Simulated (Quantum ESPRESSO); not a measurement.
# BaO (Fm-3m): a worked LO-TO splitting

Aim: work out the LO frequency and the static dielectric constant of BaO (Fm-3m) from one linear-response run, then check them.

Calculated with Quantum ESPRESSO 7.5; DFT LDA, scalar-relativistic, plane waves, PseudoDojo norm-conserving pseudopotentials.

The database entry behind the starting cell differs from later determinations by our own check (0.1 to 0.3 % short, probably kX units), so it need not match the best structure at ambient conditions.

## Step 1: The relaxed structure

The structure is cubic, space group Fm-3m (No. 225). Conventional cell: a = 5.452 Å, b = 5.452 Å, c = 5.452 Å, α = 90.00°, β = 90.00°, γ = 90.00°. Nearest to Ba lie 6 O at 2.73 Å. Nearest to O lie 6 Ba at 2.73 Å. Farther neighbours and most contacts between anions are not listed.

This is the cell after its relaxation at this level of theory, not the database cell from which that began.

## Step 2: What the response run gave

A linear-response run on the relaxed cell, with the response to an electric field; only its zone-centre results are used. Cutoff 84 Ry, k mesh 8×8×8.

What it wrote:

```text
[banners, grids, parts of the stress and lines that vanish by symmetry left out]
Program PHONON v.7.5
     Reading xml data from directory:

[...]
Exchange-correlation= PW
                           (   1   4   0   0   0   0   0)
[...]
kinetic-energy cut-off    =      84.0000  Ry
     charge density cut-off    =     336.0000  Ry
     convergence threshold     =      1.0E-18
[...]
Exchange-correlation= PW
                           (   1   4   0   0   0   0   0)
[...]
q = (   0.0000000   0.0000000   0.0000000 )
     49 Sym.Ops. (with q -> -q+G )
     G cutoff =  451.7300  (  28475 G-vectors)     FFT grid: ( 45, 45, 45)
     number of k points=    29
[...]
Mode symmetry, O_h (m-3m)  point group:
[...]
Dielectric constant
[...]
End of electric fields calculation
          Dielectric constant in cartesian axis
          (       4.332327743      -0.000000000      -0.000000000 )
          (      -0.000000000       4.332327743       0.000000000 )
          (      -0.000000000      -0.000000000       4.332327743 )
          Effective charges (d Force / dE) in cartesian axis without acoustic sum rule applied (asr)
           atom    1  Ba    Mean Z*:        2.79674
      Ex  (        2.79674        0.00000        0.00000 )
      Ey  (        0.00000        2.79674        0.00000 )
      Ez  (        0.00000        0.00000        2.79674 )
           atom    2  O     Mean Z*:       -2.79751
      Ex  (       -2.79751        0.00000        0.00000 )
      Ey  (        0.00000       -2.79751        0.00000 )
      Ez  (        0.00000        0.00000       -2.79751 )
          Effective charges Sum: Mean:       -0.00076
[...]
Effective charges (d Force / dE) in cartesian axis with asr applied:
           atom    1  Ba    Mean Z*:        2.79712
[...]
atom    2  O     Mean Z*:       -2.79712
[...]
Representation #   1 modes #   1   2   3
[...]
End of self-consistent calculation
     Convergence has been achieved
     Representation #   2 modes #   4   5   6
[...]
End of self-consistent calculation
     Convergence has been achieved
[...]
Dielectric constant in cartesian axis
          (       4.332327743      -0.000000000      -0.000000000 )
          (      -0.000000000       4.332327743       0.000000000 )
          (      -0.000000000      -0.000000000       4.332327743 )
          Effective charges (d Force / dE) in cartesian axis without acoustic sum rule applied (asr)
           atom    1  Ba    Mean Z*:        2.79674
      Ex  (        2.79674        0.00000        0.00000 )
      Ey  (        0.00000        2.79674        0.00000 )
      Ez  (        0.00000        0.00000        2.79674 )
           atom    2  O     Mean Z*:       -2.79751
      Ex  (       -2.79751        0.00000        0.00000 )
      Ey  (        0.00000       -2.79751        0.00000 )
      Ez  (        0.00000        0.00000       -2.79751 )
          Effective charges Sum: Mean:       -0.00076
[...]
Effective charges (d Force / dE) in cartesian axis with asr applied:
           atom    1  Ba    Mean Z*:        2.79712
[...]
atom    2  O     Mean Z*:       -2.79712
[...]
q = (    0.000000000   0.000000000   0.000000000 )
[...]
freq (    1) =      -0.034804 [THz] =      -1.160939 [cm-1]
     freq (    2) =      -0.034804 [THz] =      -1.160939 [cm-1]
     freq (    3) =      -0.034804 [THz] =      -1.160939 [cm-1]
     freq (    4) =       2.928413 [THz] =      97.681350 [cm-1]
     freq (    5) =       2.928413 [THz] =      97.681350 [cm-1]
     freq (    6) =       2.928413 [THz] =      97.681350 [cm-1]
[...]
Mode symmetry, O_h (m-3m)  point group:
     freq (   1-   3) =         -1.2  [cm-1]   --> T_1u G_15  G_4- I
     freq (   4-   6) =         97.7  [cm-1]   --> T_1u G_15  G_4- I

   JOB DONE.
```

```tsv
quantity	value
cell volume Ω (Å³)	40.517
mass of Ba (u)	137.327
mass of O (u)	15.999
Born charge of Ba, raw (e)	2.797
Born charge of O, raw (e)	-2.797
ε∞	4.332
ω(TO) after the sum rule (cm⁻¹)	97.8
```

## Step 3: The calculation

The charges must sum to zero over the cell; taking off their mean, 0.000 e, leaves Z* = 2.797 e on Ba. In the polar mode Ba moves against O, so the reduced mass is μ = 137.33 × 16.00 / 153.33 = 14.330 u.

A longitudinal wave builds up a field that adds to the restoring force: ω(LO)² = ω(TO)² + 4π Z*² / (μ Ω ε∞), in Hartree atomic units. With μ = 26121 electron masses and Ω = 273.42 bohr³ the second term is 3.1775e-06 Ha², or 153055 cm⁻² (1 Ha = 219474.6 cm⁻¹).

So ω(LO) = √(9555 + 153055) = 403.2 cm⁻¹, and by the Lyddane-Sachs-Teller relation ε₀ = ε∞ (ω(LO)/ω(TO))² = 73.73.

## Step 4: Check against the program

The analysis program adds the same non-analytic term to the full matrix, here for q along (1 0 0).

What it wrote:

```text
[banner, memory and clock lines left out]
Program DYNMAT v.7.5

     Reading Dynamical Matrix from file g.dyn
     ...Force constants read
     ...epsilon and Z* read

     Polarizability (A^3 units)
     multiply by 0.473759 for Clausius-Mossotti correction
        10.744231   -0.000000   -0.000000
        -0.000000   10.744231   -0.000000
        -0.000000    0.000000   10.744231

     IR activities are in (D/A)^2/amu units

# mode   [cm-1]    [THz]      IR
    1     -0.00   -0.0000    0.0000
    2      0.00    0.0000    0.0000
    3      0.00    0.0000    0.0000
    4     97.75    2.9305   12.5968
    5     97.75    2.9305   12.5968
    6    403.25   12.0892   12.5968
```

ε₀ comes from the program's run without a direction of q.

```tsv
quantity	by hand	program
ω(LO) (cm⁻¹)	403.2	403.2
ε₀	73.73	73.73
```

## Step 5: Outcome

- TO mode: 97.75 cm⁻¹
- LO mode: 403.2 cm⁻¹
- static dielectric constant: 73.73

**Reading.** The LO mode of BaO (Fm-3m) lies at 403 cm⁻¹, 306 cm⁻¹ above the TO mode; the formula meets the program within 0.1 cm⁻¹, as it must for a cubic crystal with one polar mode. ω(LO)² − ω(TO)² goes with Z*²/ε∞: an error of 5 % in ε∞ would move the LO mode by 9.1 cm⁻¹, and semilocal functionals tend to overestimate ε∞. These are harmonic values at zero temperature, at the volume of this functional, for the structure held cubic; stability elsewhere in the zone is no part of this calculation.

Measured cost of this study's runs, whether or not they are used above (LDA, BaO, 2 atoms, k-mesh 8×8×8, cutoff 84 Ry), on shared hosts:

| program | run | hardware | runs | wall time |
| --- | --- | --- | --- | --- |
| Quantum ESPRESSO's pw.x | SCF | 4 MPI ranks of Intel Xeon at 2.70GHz | 1 | 14 s |
| Quantum ESPRESSO's ph.x | phonons by linear response | 4 MPI ranks of Intel Xeon at 2.70GHz | 1 | 2.8 min |
| Quantum ESPRESSO's dynmat.x | zone-centre modes, IR and Raman | 1 thread of Intel Xeon at 2.70GHz | 2 | 0.78 to 0.8 s each |

Each time is that of one step. Some steps read the files of earlier runs, which need not all be listed here.

[Host names and launcher messages were left out of these logs when they were recorded.]

[Logs are printed without paths, hosts, clocks, repeated set-up lines and the standing remarks that a program may print on its own settings, such as how far it seeks lower states.]

[Hosts, paths, dates, database ids (printed as entryN), source tags and the programs' standing remarks are cut or masked in the printed files.]
